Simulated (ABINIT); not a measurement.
Ta2O5 (P2/m), treated twice.

Symmetry: P2/m, No. 10, monoclinic system. The conventional cell has a = 3.841 Å, b = 3.863 Å, c = 6.778 Å, α = 90.00°, β = 105.57°, γ = 90.00°. Ta has 6 O at 1.90 to 2.21 Å nearest. Nearest to O lie 2 Ta at 1.93 Å. O has 3 Ta at 1.98 to 2.21 Å nearest. Nearest to O lie 2 Ta at 1.90 Å. Farther neighbours and most contacts between anions are not listed.

```
Ta O
1.0
     3.84141    0.00000    0.00000
     0.00000    3.86272    0.00000
    -1.81894    0.00000    6.52896
Ta O
2 5
Direct
  0.64953 0.00000 0.79131
  0.35047 0.00000 0.20869
  0.66212 0.50000 0.79833
  0.33788 0.50000 0.20167
  0.18976 0.00000 0.87062
  0.81024 0.00000 0.12938
  0.50000 0.00000 0.50000
```

The cell and positions are those that the Materials Project relaxed with its own functionals (PBE, PBE+U or r2SCAN), kept fixed. Spin-orbit coupling is left out unless a run names it.

The first (ABINIT, G0W0 on PBEsol, norm-conserving files, 4×4×2 mesh, 64 bands, screening to 37.6 eV, Godby-Needs plasmon pole) moved the gap on the mesh from 2.19 eV to 4.37 eV.

Q: What gap does the second give (ABINIT, G0W0 on PBEsol, norm-conserving files, 4×4×2 mesh, 162 bands, screening to 89.8 eV, Godby-Needs plasmon pole)?

3.67 eV, that is −0.71 eV from the first. More bands and a higher cutoff deepen the correlation part, unequally for the two edges.

The 4×4×2 mesh is coarse for this cell, which bears on the long-range parts of exchange and screening.

The many-body steps are scalar-relativistic: spin-orbit coupling is not in them.

Measured cost of this study's runs, whether or not they are used above (ABINIT, PBEsol, Ta2O5, 7 atoms, cutoff 36 Ha), all on 4 MPI ranks of Arm Neoverse V2, shared host:

| run | k-mesh | bands | screening cutoff | frequencies | wall time |
| --- | --- | --- | --- | --- | --- |
| SCF | 6×6×4 | – | – | – | 3.2 min |
| states at fixed density | 4×4×2 | 347 | – | – | 9.9 min |
| screening | 4×4×2 | 64 | 1.4 Ha | plasmon pole | 59 s |
| G0W0 self-energy | 4×4×2 | 64 | 1.4 Ha | plasmon pole | 11 s |
| screening | 4×4×2 | 162 | 3.3 Ha | plasmon pole | 4.1 min |
| G0W0 self-energy | 4×4×2 | 162 | 3.3 Ha | plasmon pole | 40 s |

Each time is that of one step. Some steps read the files of earlier runs, which need not all be listed here.

[Paths, hosts, dates, memory and timing lines, banners, echoed tables and standing remarks are left out of the program output.]

[Logs are printed without paths, hosts, clocks, repeated set-up lines and the standing remarks that a program may print on its own settings, such as how far it seeks lower states.]

[Runs of the session that timed out or met a known fault of the program may be left out.]

[Hosts, paths, dates, database ids (printed as entryN), source tags and the programs' standing remarks are cut or masked in the printed files.]

[G0W0 gaps are taken among the corrected bands and points alone; a level outside them can change the order at an edge.]

[Where the unnamed code stands beside ABINIT at settings called matched, ABINIT's density can come from a denser mesh and the files from another edition; pairs whose starting gaps differed by over 0.03 eV were left out, so agreement reads better than it is.]
